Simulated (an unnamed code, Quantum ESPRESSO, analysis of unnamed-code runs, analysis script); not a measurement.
## Where V_O puts its levels in Li2O (Fm-3m) (Quantum ESPRESSO)

Aim: transition levels and formation energies of V_O in Li2O (Fm-3m), from a cell of 81 host atoms with 1 O taken out.

Program: Quantum ESPRESSO 7.5. Level of theory: Quantum ESPRESSO plane-wave DFT, PBEsol, GBRV 1.5 PBEsol potentials. Results are calculated unless marked as measured.

## (1) Starting point

The cell holds 80 atoms: 54 Li and 26 O. Cell: a = 9.719 Å, b = 9.719 Å, c = 9.719 Å, α = 60.0°, β = 60.0°, γ = 60.0°. It derives from Li2O (space group Fm-3m). Nearest the centre at fractional (0.667, 0.333, 0.667): Li31 at 1.98 Å, Li44 at 1.98 Å, Li68 at 1.98 Å, Li34 at 1.98 Å, Li62 at 1.98 Å, Li58 at 1.98 Å, Li40 at 1.98 Å, Li71 at 1.98 Å.

As a file:

```
CELL_PARAMETERS angstrom
0.00000 6.87259 6.87259
6.87259 0.00000 6.87259
6.87259 6.87259 0.00000
ATOMIC_POSITIONS crystal
Li 0.25000 0.25000 0.25000
Li 0.08333 0.08333 0.08333
O 0.00000 0.00000 0.00000
Li 0.25000 0.25000 0.58333
Li 0.08333 0.08333 0.41667
O 0.00000 0.00000 0.33333
Li 0.25000 0.25000 0.91667
Li 0.08333 0.08333 0.75000
O 0.00000 0.00000 0.66667
Li 0.25000 0.58333 0.25000
Li 0.08333 0.41667 0.08333
O 0.00000 0.33333 0.00000
Li 0.25000 0.58333 0.58333
Li 0.08333 0.41667 0.41667
O 0.00000 0.33333 0.33333
Li 0.25000 0.58333 0.91667
Li 0.08333 0.41667 0.75000
O 0.00000 0.33333 0.66667
Li 0.25000 0.91667 0.25000
Li 0.08333 0.75000 0.08333
O 0.00000 0.66667 0.00000
Li 0.25000 0.91667 0.58333
Li 0.08333 0.75000 0.41667
O 0.00000 0.66667 0.33333
Li 0.25000 0.91667 0.91667
Li 0.08333 0.75000 0.75000
O 0.00000 0.66667 0.66667
Li 0.58333 0.25000 0.25000
Li 0.41667 0.08333 0.08333
O 0.33333 0.00000 0.00000
Li 0.58333 0.25000 0.58333
Li 0.41667 0.08333 0.41667
O 0.33333 0.00000 0.33333
Li 0.58333 0.25000 0.91667
Li 0.41667 0.08333 0.75000
O 0.33333 0.00000 0.66667
Li 0.58333 0.58333 0.25000
Li 0.41667 0.41667 0.08333
O 0.33333 0.33333 0.00000
Li 0.58333 0.58333 0.58333
Li 0.41667 0.41667 0.41667
O 0.33333 0.33333 0.33333
Li 0.58333 0.58333 0.91667
Li 0.41667 0.41667 0.75000
O 0.33333 0.33333 0.66667
Li 0.58333 0.91667 0.25000
Li 0.41667 0.75000 0.08333
O 0.33333 0.66667 0.00000
Li 0.58333 0.91667 0.58333
Li 0.41667 0.75000 0.41667
O 0.33333 0.66667 0.33333
Li 0.58333 0.91667 0.91667
Li 0.41667 0.75000 0.75000
O 0.33333 0.66667 0.66667
Li 0.91667 0.25000 0.25000
Li 0.75000 0.08333 0.08333
O 0.66667 0.00000 0.00000
Li 0.91667 0.25000 0.58333
Li 0.75000 0.08333 0.41667
O 0.66667 0.00000 0.33333
Li 0.91667 0.25000 0.91667
Li 0.75000 0.08333 0.75000
O 0.66667 0.00000 0.66667
Li 0.91667 0.58333 0.25000
Li 0.75000 0.41667 0.08333
O 0.66667 0.33333 0.00000
Li 0.91667 0.58333 0.58333
Li 0.75000 0.41667 0.41667
O 0.66667 0.33333 0.33333
Li 0.91667 0.58333 0.91667
Li 0.75000 0.41667 0.75000
Li 0.91667 0.91667 0.25000
Li 0.75000 0.75000 0.08333
O 0.66667 0.66667 0.00000
Li 0.91667 0.91667 0.58333
Li 0.75000 0.75000 0.41667
O 0.66667 0.66667 0.33333
Li 0.91667 0.91667 0.91667
Li 0.75000 0.75000 0.75000
O 0.66667 0.66667 0.66667
```

Known beforehand: the electronic dielectric constant, 2.94, and the static one, 7.43, from a response run on this crystal (DFPT, PBEsol, ph.x of Quantum ESPRESSO) at that run's own cell.

The cell's shortest repeat is 9.7 Å.

## (2) Quantum ESPRESSO: the charge states

Each charge needs its own total energy at its own relaxed structure. Quantum ESPRESSO starts from the structures that the unnamed code relaxed in the same cell. A uniform background keeps charged cells neutral.

Method: Quantum ESPRESSO plane-wave DFT, PBEsol, GBRV 1.5 PBEsol potentials. One state in full; the table below says how the others differ.

pw.in

```
&CONTROL
  calculation = 'relax'
  prefix = 'pwscf'
  outdir = './tmp'
  pseudo_dir = './pseudo'
  tprnfor = .true.
  disk_io = 'low'
  nstep = 70
  forc_conv_thr = 0.00078
  etot_conv_thr = 0.0001
/
&SYSTEM
  ibrav = 0
  nat = 80
  ntyp = 2
  ecutwfc = 40
  ecutrho = 324
  nbnd = 162
  occupations = 'fixed'
  tot_charge = 2
  nosym = .true.
/
&ELECTRONS
  conv_thr = 8d-08
  electron_maxstep = 100
  mixing_beta = 0.5
/
&IONS
  ion_dynamics = 'bfgs'
/
ATOMIC_SPECIES
Li     6.9400 li_pbesol_v1.4.uspp.F.UPF
O     15.9990 o_pbesol_v1.2.uspp.F.UPF
CELL_PARAMETERS angstrom
   0.0000000000    6.8725859232    6.8725859232
   6.8725859232    0.0000000000    6.8725859232
   6.8725859232    6.8725859232    0.0000000000
ATOMIC_POSITIONS crystal
Li     0.2506480288    0.2493623504    0.2506145258
Li     0.0848417693    0.0795921427    0.0847995359
[... 6 atom lines left out ...]
O     -0.0017585639    0.0019872406    0.6667689005
[... 21 atom lines left out ...]
Li     0.5698612468    0.2366126129    0.5698647490
[... 2 atom lines left out ...]
Li     0.5698468891    0.2366337116    0.9569560621
[... 5 atom lines left out ...]
Li     0.5699091364    0.6235578631    0.5699052683
[... 3 atom lines left out ...]
Li     0.3760975081    0.4304862192    0.7637948144
O      0.3353100379    0.3334285296    0.6667109936
[... 12 atom lines left out ...]
Li     0.9568432419    0.2366640835    0.5698965266
[... 3 atom lines left out ...]
Li     0.7636754393    0.0429140683    0.7637846210
O      0.6666887111    0.0020368171    0.6667072954
[... 4 atom lines left out ...]
Li     0.7637648094    0.4304919135    0.3760805035
O      0.6666776691    0.3334474903    0.3353140752
[... 1 atom line left out ...]
Li     0.7637911079    0.4305043097    0.7638289125
[... 8 atom lines left out ...]
O      0.6667872173    0.6649028892    0.6667959101
K_POINTS crystal
1
0.25 0.25 0.25 1.0
```

pp_potential.in

```
&INPUTPP
  prefix = 'pwscf'
  outdir = './tmp'
  filplot = 'potential.dat'
  plot_num = 11
/
&PLOT
  nfile = 1
  filepp(1) = 'potential.dat'
  iflag = 3
  output_format = 6
  fileout = 'potential.cube'
/
```

Launch:

```
OMP_NUM_THREADS=1 mpirun -n 4 pw.x -in pw.in > pw.out
OMP_NUM_THREADS=1 mpirun -n 4 pp.x -in pp_potential.in > pp_potential.out
```

The program printed:

```text
[shortened: banners, details of potentials and solvers, and blank lines are left out]
     one sub-group per band group will be used
     scalapack distributed-memory algorithm (size of sub-group:  2*  2 procs)
     bravais-lattice index     =            0
     lattice parameter (alat)  =      18.3668  a.u.
     unit-cell volume          =    4381.1400 (a.u.)^3
     number of atoms/cell      =           80
     number of atomic types    =            2
     number of electrons       =       316.00
     number of Kohn-Sham states=          162
     kinetic-energy cutoff     =      40.0000  Ry
     charge density cutoff     =     324.0000  Ry
     scf convergence threshold =      8.0E-08
     mixing beta               =       0.5000
     number of iterations used =            8  plain     mixing
     energy convergence thresh.=      1.0E-04
     force convergence thresh. =      7.8E-04
     Exchange-correlation= SLA  PW   PSX  PSC
                           (   1   4  10   8   0   0   0)
     nstep                     =           70
     crystal axes: (cart. coord. in units of alat)
               a(1) = (   0.000000   0.707107   0.707107 )
               a(2) = (   0.707107   0.000000   0.707107 )
               a(3) = (   0.707107   0.707107   0.000000 )
     PseudoPot. # 1 for Li read from file:
     li_pbesol_v1.4.uspp.F.UPF
     Pseudo is Ultrasoft, Zval =  3.0
     PseudoPot. # 2 for O  read from file:
     o_pbesol_v1.2.uspp.F.UPF
     Pseudo is Ultrasoft + core correction, Zval =  6.0
[...]
atomic species   valence    mass     pseudopotential
     Li                3.00     6.94000     Li( 1.00)
     O                 6.00    15.99900     O ( 1.00)
     No symmetry found
     site n.     atom                  positions (alat units)
         1        Li     tau(   1) = (   0.3535370   0.3544462   0.3535607  )
[...]
number of k points=     1
                       cart. coord. in units 2pi/alat
        k(    1) = (   0.1767767   0.1767767   0.1767767), wk =   2.0000000
     Dense  grid:   431263 G-vectors     FFT dimensions: ( 108, 108, 108)
     Smooth grid:   149509 G-vectors     FFT dimensions: (  75,  75,  75)
     starting charge     293.6563, renormalised to     316.0000
     Self-consistent Calculation
     iteration #  1     ecut=    40.00 Ry     beta= 0.50
     total energy              =   -1621.54785926 Ry
     estimated scf accuracy    <       2.49795259 Ry
     iteration #  2     ecut=    40.00 Ry     beta= 0.50
[...]
total energy              =   -1621.47235264 Ry
     estimated scf accuracy    <       0.00000077 Ry
     iteration # 11     ecut=    40.00 Ry     beta= 0.50
[...]
k = 0.1768 0.1768 0.1768 ( 18717 PWs)   bands (ev):
   -39.6410 -39.6204 -39.6188 -39.6180 -39.6001 -39.5984 -39.5976 -39.5799
[...]
highest occupied, lowest unoccupied level (ev):     2.7166    5.4140
!    total energy              =   -1621.47235285 Ry
     estimated scf accuracy    <       0.00000001 Ry
[...]
convergence has been achieved in  11 iterations
     Forces acting on atoms (cartesian axes, Ry/au):
     atom    1 type  1   force =     0.00000713    0.00016831   -0.00002102
[...]
Total force =     0.001891     Total SCF correction =     0.000144
[...]
bfgs converged in   1 scf cycles and   0 bfgs steps
[...]
End of BFGS Geometry Optimization
     Final energy             =   -1621.4723528457 Ry
[...]
ATOMIC_POSITIONS (crystal)
Li               0.2506480288        0.2493623504        0.2506145258
[...]
JOB DONE.
```

It took 52 s on 4 MPI ranks of Intel Xeon Platinum 8488C (Sapphire Rapids), shared host; peak memory 1.6 GiB.

The runs, on 4 MPI ranks of Intel Xeon Platinum 8488C (Sapphire Rapids), shared host:

```
charge  moment held (μB)                k-points  occupations    outcome  force calls  largest force component (eV/Å)     time
    +2           no spin  one point at (¼, ¼, ¼)        fixed  converged            1                           0.012     52 s
     0           no spin  one point at (¼, ¼, ¼)        fixed  converged            1                          0.0074     55 s
    −1                 1  one point at (¼, ¼, ¼)        fixed  converged            1                          0.0085  1.8 min
    +1                 1  one point at (¼, ¼, ¼)        fixed  converged            1                           0.012  2.1 min
```

## (3) Corrections and levels

A charged cell interacts with its periodic copies and the background. The energy of a point charge, screened by the host's static dielectric constant, removes the leading part. The potential at far atoms (Gaussian weight of 0.7 Å), less the host's and less the model's, gives a shift, which enters times the charge.

The host is the defect-free supercell at the same k-points; band edges come from the unit cell, dense mesh. Chemical potentials: Li (bcc) and O (O2 molecule), in the same program.

Quantum ESPRESSO, by state, in eV:

```
charge  moment (μB)  energy over the host, electrons at the valence top  point-charge term  shift at far sites  its spread  correction
    +2            0                                             438.405              1.294              -0.209       0.083       0.876
     0            0                                             443.055              0.000              -0.142       0.023       0.000
    −1            1                                             448.257              0.323              -0.055       0.027       0.379
    +1            1                                             440.353              0.323              -0.168       0.050       0.155
```

Potentials at atomic sites for charge +2, some of the atoms:

```
atom  distance from the model charge, at the starting site (Å)  potential less the host's (eV)  point-charge model (eV)
Li58                                                     2.303                          -0.413                   -0.458
Li44                                                     2.306                          -0.413                   -0.456
 O69                                                     3.220                          -0.160                   -0.044
 O77                                                     3.222                          -0.154                   -0.043
Li59                                                     3.850                          -0.099                    0.105
Li50                                                     3.853                          -0.094                    0.105
Li78                                                     3.854                          -0.094                    0.106
Li67                                                     3.855                          -0.099                    0.106
Li14                                                     3.855                          -0.096                    0.106
 O30                                                     4.601                          -0.167                    0.220
Li65                                                     4.992                           0.039                    0.180
Li11                                                     4.994                           0.046                    0.180
Li46                                                     4.995                           0.046                    0.180
 O27                                                     5.610                           0.013                    0.218
Li32                                                     5.947                           0.100                    0.226
Li19                                                     5.961                          -0.070                    0.267
```

Levels between the charges obtained, the lowest state of each, in eV from the valence top:

```
  level  corrected  uncorrected
(+2/+1)      1.226        1.948
 (+1/0)      2.547        2.702
 (0/−1)      5.580        5.202
```

Limit set by the element alone; other compounds of these elements are not counted. Chemical potentials from the elements' reference states: Li 0.00 eV, O -5.64 eV. Formation energy by charge state (Li-rich; gap 4.89 eV):

```
charge  at valence top (eV)  at conduction bottom (eV)  correction included (eV)
    +2                -2.81                       6.97                      0.88
    +1                -1.58                       3.31                      0.16
     0                 0.97                       0.97                      0.00
    −1                 6.55                       1.65                      0.38
```

(Fermi level (eV), lowest formation energy (eV)): (0.00, -2.81), (0.44, -1.92), (0.89, -1.03), (1.33, -0.25), (1.78, 0.20), (2.22, 0.64), (2.67, 0.97), (3.11, 0.97), (3.56, 0.97), (4.00, 0.97), (4.45, 0.97), (4.89, 0.97)

Limit set by the element alone; other compounds of these elements are not counted. Chemical potentials from the elements' reference states: O 0.00 eV, Li -2.82 eV. Formation energies (O-rich), with the Fermi level at the valence top and at the conduction bottom (gap 4.89 eV):

```
charge  at valence top (eV)  at conduction bottom (eV)  correction included (eV)
    +2                 2.83                      12.61                      0.88
    +1                 4.06                       8.95                      0.16
     0                 6.61                       6.61                      0.00
    −1                12.19                       7.29                      0.38
```

```csv
Fermi level (eV),lowest formation energy (eV)
0.00,2.83
0.44,3.72
0.89,4.61
1.33,5.39
1.78,5.84
2.22,6.28
2.67,6.61
3.11,6.61
3.56,6.61
4.00,6.61
4.45,6.61
4.89,6.61
```

## (4) Summary of results

```json
{
 "gap of the host": "4.89 eV",
 "level (plus 2/plus 1)": "1.23 eV above the valence top",
 "level (plus 1/0)": "2.55 eV above the valence top",
 "formation energy at charge plus 2, Fermi level at the valence top, the exchanged atoms from their elements": "2.83 eV",
 "formation energy at charge plus 1, Fermi level at the valence top, the exchanged atoms from their elements": "4.06 eV",
 "formation energy at charge 0, Fermi level at the valence top, the exchanged atoms from their elements": "6.61 eV"
}
```

**Reading.** With Quantum ESPRESSO, V_O has (+2/+1) at 1.23 and (+1/0) at 2.55 eV above the valence top, in a gap of 4.89 eV (charges −1 to +2 were run). The largest correction, 0.876 eV at charge +2, is 1.294 eV from the point charge and -0.417 eV from the shift. Of the steps between neighbouring charges, (0/−1) (5.58 eV) lies outside the gap. Where such a step puts a carrier into a host band, it costs more at these k-points than at the band edge (no band-filling term is applied), and its value means little; where the carrier stays bound, the too small gap or a large relaxation puts the step outside. At charge −1 the highest filled level, taken at these k-points, reaches the height of the host's conduction bottom or passes it, so a bound state there is at best a resonance with the band. The potential shift scatters over the far sites; times the charge that is up to 0.17 eV, a measure of how far the corrections hold. Under Li-rich conditions the lowest formation energy of the charges run is negative for Fermi levels from 0.00 to 1.58 eV. The elemental reference is the O2 molecule, taken at 0 K, with no correction of the binding and no zero-point energy. Keep in mind: one k-point off the zone centre stands for the whole zone; the host was not tested for a distortion of lower energy; PBEsol makes the gap too small and tends to spread out bound carriers.

[Logs are printed without paths, hosts, clocks, repeated set-up lines and the standing remarks that a program may print on its own settings, such as how far it seeks lower states.]

[Hosts, paths, dates, database ids (printed as entryN), source tags and the programs' standing remarks are cut or masked in the printed files.]

[Where a table of states has a column of steps, it counts the stored structures, which are thinned; the runs took as many ionic steps or more.]

[For some hosts the program warned that the k-mesh of the response run may be too coarse for force constants and the static dielectric constant; such warnings are not shown here.]
